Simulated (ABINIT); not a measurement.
KIO3 (R3c), treated twice.

The structure is trigonal, space group R3c (No. 161). Conventional cell: a = 6.281 Å, b = 6.281 Å, c = 15.409 Å, α = 90.00°, β = 90.00°, γ = 120.00°. Nearest to K lie 12 O at 2.83 to 3.53 Å. Nearest to I lie 3 O at 1.82 Å. Nearest to O lie 2 I at 1.82 to 2.71 Å and 4 K at 2.83 to 3.53 Å. Farther neighbours and most contacts between anions are not listed.

```
K I O
1.0
     3.14058    1.81321    5.13647
    -3.14058    1.81321    5.13647
     0.00000   -3.62643    5.13647
K I O
2 2 6
Direct
  0.24579 0.24579 0.24579
  0.74579 0.74579 0.74579
  0.99590 0.99590 0.99590
  0.49590 0.49590 0.49590
  0.22719 0.74006 0.85343
  0.85343 0.22719 0.74006
  0.74006 0.85343 0.22719
  0.72719 0.35343 0.24006
  0.24006 0.72719 0.35343
  0.35343 0.24006 0.72719
```

The cell and positions are those that the Materials Project relaxed with its own functionals (PBE, PBE+U or r2SCAN), kept fixed. Spin-orbit coupling is left out unless a run names it.

The first (ABINIT, G0W0 on PBEsol, norm-conserving files, 2×2×2 mesh, 196 bands, screening to 130.6 eV, Godby-Needs plasmon pole) moved the gap on the mesh from 2.81 eV to 4.47 eV.

Q: What gap does the second give (ABINIT, evGW on PBEsol, norm-conserving files, 2×2×2 mesh, 196 bands, screening to 130.6 eV, Godby-Needs plasmon pole, carried to self-consistency)?

5.05 eV, that is +0.57 eV from the first. Updating W too weakens the screening and widens the gap further.

The 2×2×2 mesh is coarse for this cell, which bears on the long-range parts of exchange and screening.

In the updated screening the q = 0 part is built from Kohn-Sham bands under a rigid shift, the other q from the quasiparticle levels.

Wall times in the study that this comes from, which may hold more runs than are used here (ABINIT, PBEsol, KIO3, 10 atoms, cutoff 36 Ha), on shared hosts:

| run | k-mesh | bands | screening cutoff | frequencies | hardware | runs | wall time |
| --- | --- | --- | --- | --- | --- | --- | --- |
| SCF | 4×4×4 | – | – | – | 8 MPI ranks of Arm Neoverse N1 | 1 | 2.9 min |
| states at fixed density | 2×2×2 | 214 | – | – | 4 MPI ranks × 2 threads of Arm Neoverse N1 | 1 | 2.6 min |
| screening | 2×2×2 | 196 | 4.8 Ha | plasmon pole | 8 MPI ranks of Arm Neoverse N1 | 1 | 2.6 min |
| G0W0 self-energy | 2×2×2 | 196 | 4.8 Ha | plasmon pole | 8 MPI ranks of Arm Neoverse N1 | 1 | 20 s |
| screening, one cycle | 2×2×2 | 196 | 4.8 Ha | plasmon pole | 8 MPI ranks of Arm Neoverse N1 | 6 | 80 s to 2 min each |
| evGW self-energy, one cycle | 2×2×2 | 196 | 4.8 Ha | plasmon pole | 8 MPI ranks of Arm Neoverse N1 | 3 | 9.5 to 10 min each |

Each time is that of one step. Some steps read the files of earlier runs, which need not all be listed here.

[Paths, hosts, dates, memory and timing lines, banners, echoed tables and standing remarks are left out of the program output.]

[Logs are printed without paths, hosts, clocks, repeated set-up lines and the standing remarks that a program may print on its own settings, such as how far it seeks lower states.]

[Runs of the session that timed out or met a known fault of the program may be left out.]

[Hosts, paths, dates, database ids (printed as entryN), source tags and the programs' standing remarks are cut or masked in the printed files.]

[G0W0 gaps are taken among the corrected bands and points alone; a level outside them can change the order at an edge.]

[Where the unnamed code stands beside ABINIT at settings called matched, ABINIT's density can come from a denser mesh and the files from another edition; pairs whose starting gaps differed by over 0.03 eV were left out, so agreement reads better than it is.]
